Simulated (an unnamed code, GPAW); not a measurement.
# Locating the muon in CaF2

Positive muons stop in CaF2. The zero-field polarisation below is simulated for a site relaxed by PBE, from the dipoles of the nearest spin-1/2 nuclei alone.

Zero field, powder, muon with the nuclei of the cluster table alone, static positions. Table of muon polarisation, P(t) by time:

time (μs), muon polarisation, P(t) and a bar from the least value:
```
      0.0       1.00 ##############################
      0.5       0.53 ################
      1.0       0.10 ####
      1.5       0.44 ##############
      2.0       0.57 #################
      2.5       0.23 #######
      3.0       0.24 ########
      3.5       0.38 ############
      4.0       0.14 #####
      4.5       0.14 #####
      5.0       0.48 ###############
      5.5       0.30 ##########
      6.0      -0.03 
      6.5       0.40 #############
      7.0       0.79 ########################
      7.5       0.33 ##########
      8.0       0.10 ####
      8.5       0.59 ##################
      9.0       0.72 ######################
      9.5       0.33 ###########
     10.0       0.32 ##########
     10.5       0.43 #############
     11.0       0.22 #######
     11.5       0.35 ###########
     12.0       0.70 #####################
     12.5       0.39 ############
     13.0      -0.02 
     13.5       0.36 ###########
     14.0       0.64 ###################
     14.5       0.15 #####
     15.0       0.00 #
```

**Question.** Which nuclei are coupled to the muon, and how far away are they?

The cluster is ¹⁹F at 1.08 Å and ¹⁹F at 1.23 Å. The muon's nearest atoms: F 1.08 Å, F 1.23 Å, Ca 2.26 Å, Ca 2.26 Å. Other geometries may fit nearly as well.

Run time: 44 s on 4 threads of Arm Neoverse V1, shared host (unnamed code, relaxation of atoms, PBE, Ca8HF16, 25 atoms, charge +1, k-mesh 2×2×2, cutoff 420 eV).

[Logs are printed without paths, hosts, clocks, repeated set-up lines and the standing remarks that a program may print on its own settings, such as how far it seeks lower states.]

[Hosts, paths, dates, database ids (printed as entryN), source tags and the programs' standing remarks are cut or masked in the printed files.]
